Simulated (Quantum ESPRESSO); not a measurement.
## ZrO2 (Cubic zirconia): modes at Γ and the response to a field

Which modes does ZrO2 (Cubic zirconia) have at the zone centre?

Calculated with Quantum ESPRESSO 7.5; DFT LDA, scalar-relativistic, plane waves, GBRV ultrasoft pseudopotentials.

The database entry behind the starting cell differs from later determinations by our own check (about 0.5 % short), so it need not match the best structure at ambient conditions.

### 1. The starting structure

The structure is cubic, space group Fm-3m (No. 225). Conventional cell: a = 5.070 Å, b = 5.070 Å, c = 5.070 Å, α = 90.00°, β = 90.00°, γ = 90.00°. Zr has 8 O at 2.20 Å nearest. O has 4 Zr at 2.20 Å nearest. Farther neighbours and most contacts between anions are not listed.

### 2. A first look

Before anything dear is run, a loose run with smearing shows whether this is a metal and how far the cell is from rest.

The input, probe.in:

```
&control
   calculation = 'scf'
   prefix = 'x'
   outdir = './tmp'
   pseudo_dir = './pseudo'
   tprnfor = .true.
   tstress = .true.
   verbosity = 'high'
/
&system
   ibrav = 0
   nat = 3
   ntyp = 2
   ecutwfc = 55.0
   ecutrho = 440.0
   occupations = 'smearing'
   smearing = 'gaussian'
   degauss = 0.01
/
&electrons
   conv_thr = 1.0d-07
   mixing_beta = 0.7
   electron_maxstep = 100
/
ATOMIC_SPECIES
 Zr     91.2240  Zr.upf
 O      15.9990  O.upf
CELL_PARAMETERS angstrom
    -2.535000000    0.000000000    2.535000000
     0.000000000    2.535000000    2.535000000
    -2.535000000    2.535000000    0.000000000
ATOMIC_POSITIONS crystal
 Zr     0.000000000   0.000000000   0.000000000
 O      0.750000000   0.750000000   0.750000000
 O      0.250000000   0.250000000   0.250000000
K_POINTS automatic
 6 6 6 0 0 0
```

Launch:

```sh
$ OMP_NUM_THREADS=1 mpirun -n 4 pw.x -nk 4 -in probe.in > probe.out
```

Log:

```text
[banners, grids, parts of the stress and lines that vanish by symmetry left out]
Program PWSCF v.7.5
     Message from routine setup:
     using ibrav=0 with symmetry is DISCOURAGED, use correct ibrav instead
[...]
kinetic-energy cutoff     =      55.0000  Ry
     charge density cutoff     =     440.0000  Ry
     scf convergence threshold =      1.0E-07
[...]
Exchange-correlation= SLA  PZ   NOGX NOGC
                           (   1   1   0   0   0   0   0)
[...]
48 Sym. Ops., with inversion, found
[...]
(     0          1          0      )
                  (     0          0          1      )
[...]
(  0.0000000  1.0000000  0.0000000 )
                  ( -0.0000000 -0.0000000  1.0000000 )
[...]
(     1          0         -1      )
                  (     0          0         -1      )
[...]
(     0          1         -1      )
                  (     0          1          0      )
[...]
( -1.0000000  0.0000000  0.0000000 )
                  (  0.0000000  1.0000000 -0.0000000 )
[...]
number of k points=    16  Gaussian smearing, width (Ry)=  0.0100
[...]
End of self-consistent calculation
[...]
the Fermi energy is    13.6004 ev
!    total energy              =    -164.35920702 Ry
[...]
convergence has been achieved in   8 iterations
[...]
atom    1 type  1   force =     0.00000000    0.00000000    0.00000000
     atom    2 type  2   force =     0.00000000    0.00000000    0.00000000
     atom    3 type  2   force =    -0.00000000   -0.00000000   -0.00000000
[...]
Total force =     0.000000     Total SCF correction =     0.000000
[...]
total   stress  (Ry/bohr**3)                   (kbar)     P=      -64.69
[...]
XML data file, charge density, pseudopotentials, collected wavefunctions

   JOB DONE.
```

Wall time 3.6 s (4 MPI ranks of AMD EPYC 7B13 (Zen 3), shared host).

Read from the output:

```yaml
volume_per_atom: 10.86 Å³
pressure: -6.469 GPa
gap_on_the_k_mesh: 3.284 eV
```

A gap of 3.3 eV opens on this mesh, so the crystal is taken as an insulator; the start stands at -6.5 GPa.

### 3. Relaxing the cell and atoms

The relaxation runs at a cutoff a fifth above that of the response, since stress converges more slowly with the basis than frequencies do. Forces and stress are brought to rest with tight thresholds.

The input, relax.in:

```
&control
   calculation = 'vc-relax'
   prefix = 'x'
   outdir = './tmp'
   pseudo_dir = './pseudo'
   tprnfor = .true.
   tstress = .true.
   forc_conv_thr = 2.0d-05
   etot_conv_thr = 1.0d-07
   nstep = 40
/
&system
   ibrav = 0
   nat = 3
   ntyp = 2
   ecutwfc = 66
   ecutrho = 528.0
   occupations = 'fixed'
   nbnd = 14
/
&electrons
   conv_thr = 1.0d-11
   mixing_beta = 0.7
   electron_maxstep = 100
/
&ions
/
&cell
   press_conv_thr = 0.2
/
ATOMIC_SPECIES
 Zr     91.2240  Zr.upf
 O      15.9990  O.upf
CELL_PARAMETERS angstrom
    -2.535000000    0.000000000    2.535000000
     0.000000000    2.535000000    2.535000000
    -2.535000000    2.535000000    0.000000000
ATOMIC_POSITIONS crystal
 Zr     0.000000000   0.000000000   0.000000000
 O      0.750000000   0.750000000   0.750000000
 O      0.250000000   0.250000000   0.250000000
K_POINTS automatic
 8 8 8 0 0 0
```

Launch:

```sh
$ OMP_NUM_THREADS=1 mpirun -n 4 pw.x -nk 4 -in relax.in > relax.out
```

Log:

```text
[banners, grids, parts of the stress and lines that vanish by symmetry left out]
[banner, memory and clock lines left out]
Program PWSCF v.7.5

[...]
kinetic-energy cutoff     =      66.0000  Ry
     charge density cutoff     =     528.0000  Ry
     scf convergence threshold =      1.0E-11
[...]
energy convergence thresh.=      1.0E-07
     force convergence thresh. =      2.0E-05
     press convergence thresh. =      2.0E-01
     Exchange-correlation= SLA  PZ   NOGX NOGC
                           (   1   1   0   0   0   0   0)
[...]
48 Sym. Ops., with inversion, found
[...]
number of k points=    29
[...]
End of self-consistent calculation
[...]
highest occupied, lowest unoccupied level (ev):    12.0794   15.3635
!    total energy              =    -164.35962059 Ry
[...]
convergence has been achieved in  15 iterations
[...]
atom    1 type  1   force =    -0.00000000   -0.00000000    0.00000000
     atom    2 type  2   force =     0.00000000    0.00000000   -0.00000000
     atom    3 type  2   force =     0.00000000   -0.00000000    0.00000000
     Total force =     0.000000     Total SCF correction =     0.000000
[...]
total   stress  (Ry/bohr**3)                   (kbar)     P=      -62.60
[...]
number of bfgs steps    =   0
[...]
CELL_PARAMETERS (angstrom)
[...]
ATOMIC_POSITIONS (crystal)
Zr               0.0000000000       -0.0000000000       -0.0000000000
O                0.7500000000        0.7500000000        0.7500000000
O                0.2500000000        0.2500000000        0.2500000000
[...]
New effective cutoffs (rho, wfc):  539.11   67.41
[...]
End of self-consistent calculation
[...]
highest occupied, lowest unoccupied level (ev):    12.6196   15.9876
!    total energy              =    -164.36063554 Ry
[...]
convergence has been achieved in   8 iterations
[...]
atom    1 type  1   force =     0.00000000    0.00000000    0.00000000
     atom    2 type  2   force =    -0.00000000   -0.00000000   -0.00000000
     atom    3 type  2   force =    -0.00000000   -0.00000000    0.00000000
     Total force =     0.000000     Total SCF correction =     0.000000
[...]
total   stress  (Ry/bohr**3)                   (kbar)     P=       21.30
[...]
number of bfgs steps    =   1
[...]
CELL_PARAMETERS (angstrom)
[...]
ATOMIC_POSITIONS (crystal)
Zr               0.0000000000       -0.0000000000       -0.0000000000
[...]
New effective cutoffs (rho, wfc):  536.23   67.05
[...]
End of self-consistent calculation
[...]
highest occupied, lowest unoccupied level (ev):    12.4827   15.8298
!    total energy              =    -164.36075942 Ry
[...]
convergence has been achieved in  11 iterations
[...]
atom    1 type  1   force =    -0.00000000    0.00000000   -0.00000000
     atom    2 type  2   force =     0.00000000    0.00000000    0.00000000
     atom    3 type  2   force =     0.00000000    0.00000000    0.00000000
     Total force =     0.000000     Total SCF correction =     0.000000
[...]
total   stress  (Ry/bohr**3)                   (kbar)     P=       -0.82
[...]
number of bfgs steps    =   2
[...]
CELL_PARAMETERS (angstrom)
[...]
ATOMIC_POSITIONS (crystal)
[...]
New effective cutoffs (rho, wfc):  536.34   67.06
[...]
End of self-consistent calculation
[...]
highest occupied, lowest unoccupied level (ev):    12.4878   15.8357
!    total energy              =    -164.36075961 Ry
[...]
convergence has been achieved in   6 iterations
[...]
atom    1 type  1   force =    -0.00000000   -0.00000000   -0.00000000
     atom    2 type  2   force =     0.00000000    0.00000000    0.00000000
     atom    3 type  2   force =    -0.00000000   -0.00000000    0.00000000
     Total force =     0.000000     Total SCF correction =     0.000000
[...]
total   stress  (Ry/bohr**3)                   (kbar)     P=       -0.01
[...]
number of bfgs steps    =   3
[...]
small trust_radius: resetting bfgs history
[...]
CELL_PARAMETERS (angstrom)
[...]
ATOMIC_POSITIONS (crystal)
[...]
New effective cutoffs (rho, wfc):  536.34   67.06
[...]
End of self-consistent calculation
[...]
highest occupied, lowest unoccupied level (ev):    12.4879   15.8358
!    total energy              =    -164.36075961 Ry
[...]
convergence has been achieved in   4 iterations
[...]
atom    1 type  1   force =     0.00000000    0.00000000    0.00000000
     atom    2 type  2   force =     0.00000000    0.00000000   -0.00000000
     atom    3 type  2   force =    -0.00000000   -0.00000000   -0.00000000
     Total force =     0.000000     Total SCF correction =     0.000000
[...]
total   stress  (Ry/bohr**3)                   (kbar)     P=        0.00
[...]
bfgs converged in   5 scf cycles and   4 bfgs steps
[...]
End of BFGS Geometry Optimization
     Final enthalpy           =    -164.3607596062 Ry
     File ./tmp/x.bfgs deleted, as requested
[...]
CELL_PARAMETERS (angstrom)
[...]
ATOMIC_POSITIONS (crystal)
[...]
O                0.7500000000        0.7500000000        0.7500000000
O                0.2500000000        0.2500000000        0.2500000000
[...]
Final scf calculation at the relaxed structure.
[...]
kinetic-energy cutoff     =      66.0000  Ry
     charge density cutoff     =     528.0000  Ry
     scf convergence threshold =      1.0E-13
[...]
press convergence thresh. =      2.0E-01
     Exchange-correlation= SLA  PZ   NOGX NOGC
                           (   1   1   0   0   0   0   0)
[...]
48 Sym. Ops., with inversion, found
[...]
number of k points=    29
[...]
End of self-consistent calculation
[...]
highest occupied, lowest unoccupied level (ev):    12.4879   15.8358
!    total energy              =    -164.36075435 Ry
[...]
convergence has been achieved in  18 iterations
[...]
atom    1 type  1   force =    -0.00000000   -0.00000000    0.00000000
     atom    2 type  2   force =     0.00000000   -0.00000000   -0.00000000
     atom    3 type  2   force =    -0.00000000    0.00000000    0.00000000
     Total force =     0.000000     Total SCF correction =     0.000000
[...]
total   stress  (Ry/bohr**3)                   (kbar)     P=       -0.02
[...]
XML data file, charge density, pseudopotentials, collected wavefunctions
```

Elapsed: 29 s, on 4 MPI ranks.

Step by step:

| step | energy less that of the first step (eV) | largest force (eV/Å) | pressure (GPa) | volume (Å³) |
| --- | --- | --- | --- | --- |
| 1 | 0.0000 | 0.0000 | -6.26 | 32.58 |
| 2 | -0.0138 | 0.0000 | 2.13 | 31.55 |
| 3 | -0.0155 | 0.0000 | -0.08 | 31.81 |
| 4 | -0.0155 | 0.0000 | 0.00 | 31.80 |
| 5 | -0.0155 | 0.0000 | 0.00 | 31.80 |
| 6 | -0.0154 | 0.0000 | 0.00 | 31.80 |

| conventional cell, symmetrised | before | after | change |
| --- | --- | --- | --- |
| a (Å) | 5.070 | 5.029 | -0.8 % |
| b (Å) | 5.070 | 5.029 | -0.8 % |
| c (Å) | 5.070 | 5.029 | -0.8 % |
| volume (Å³/atom) | 10.86 | 10.60 | -2.4 % |

The relaxed structure:

```
Zr O
1.0
    -2.51451    0.00000    2.51451
     0.00000    2.51451    2.51451
    -2.51451    2.51451    0.00000
Zr O
1 2
Direct
  0.00000 0.00000 0.00000
  0.75000 0.75000 0.75000
  0.25000 0.25000 0.25000
```

The last row of the table of steps is pw.x's closing run on a basis chosen anew for the final cell, so its energy can jump.

Read from the output:

- volume per atom: 10.60 Å³
- pressure: -0.002 GPa
- gap on the k-mesh: 3.348 eV

The volume changes by -2.4 % from the cell with which this run began.

### 4. Self-consistent run for the response

Perturbation theory inherits every error of the wavefunctions, so the threshold is set near the limit of the arithmetic. With a gap, occupations are fixed, which also allows the response to an electric field.

The input, scf.in:

```
&control
   calculation = 'scf'
   prefix = 'x'
   outdir = './tmp'
   pseudo_dir = './pseudo'
   tprnfor = .true.
   tstress = .true.
/
&system
   ibrav = 0
   nat = 3
   ntyp = 2
   ecutwfc = 55.0
   ecutrho = 440.0
   occupations = 'fixed'
   nbnd = 14
/
&electrons
   conv_thr = 1.0d-12
   mixing_beta = 0.7
   electron_maxstep = 100
/
ATOMIC_SPECIES
 Zr     91.2240  Zr.upf
 O      15.9990  O.upf
CELL_PARAMETERS angstrom
    -2.514513012    0.000000000    2.514513012
     0.000000000    2.514513012    2.514513012
    -2.514513012    2.514513012    0.000000000
ATOMIC_POSITIONS crystal
 Zr     0.000000000   0.000000000   0.000000000
 O      0.750000000   0.750000000   0.750000000
 O      0.250000000   0.250000000   0.250000000
K_POINTS automatic
 8 8 8 0 0 0
```

Launch:

```sh
$ OMP_NUM_THREADS=1 mpirun -n 4 pw.x -nk 4 -in scf.in > scf.out
```

Log:

```text
[banners, grids, parts of the stress and lines that vanish by symmetry left out]
[banner, memory and clock lines left out]
Program PWSCF v.7.5

[...]
kinetic-energy cutoff     =      55.0000  Ry
     charge density cutoff     =     440.0000  Ry
     scf convergence threshold =      1.0E-12
[...]
Exchange-correlation= SLA  PZ   NOGX NOGC
                           (   1   1   0   0   0   0   0)
[...]
48 Sym. Ops., with inversion, found
[...]
number of k points=    29
[...]
End of self-consistent calculation
[...]
highest occupied, lowest unoccupied level (ev):    12.4882   15.8359
!    total energy              =    -164.36033604 Ry
[...]
convergence has been achieved in  16 iterations
[...]
atom    1 type  1   force =     0.00000000    0.00000000    0.00000000
     atom    2 type  2   force =    -0.00000000   -0.00000000    0.00000000
     atom    3 type  2   force =     0.00000000    0.00000000   -0.00000000
     Total force =     0.000000     Total SCF correction =     0.000000
[...]
total   stress  (Ry/bohr**3)                   (kbar)     P=       -2.05
[...]
XML data file, charge density, pseudopotentials, collected wavefunctions
```

The job ended after 6.4 s (4 MPI ranks; 25 s of CPU time).

This step gave:

```yaml
pressure: -0.205 GPa
```

The cell stands at -0.20 GPa, close enough for stiff modes, while soft ones can move.

(Part 1 of 4 ends here.)

[Host names and launcher messages were left out of these logs when they were recorded.]

[Logs are printed without paths, hosts, clocks, repeated set-up lines and the standing remarks that a program may print on its own settings, such as how far it seeks lower states.]

[Hosts, paths, dates, database ids (printed as entryN), source tags and the programs' standing remarks are cut or masked in the printed files.]
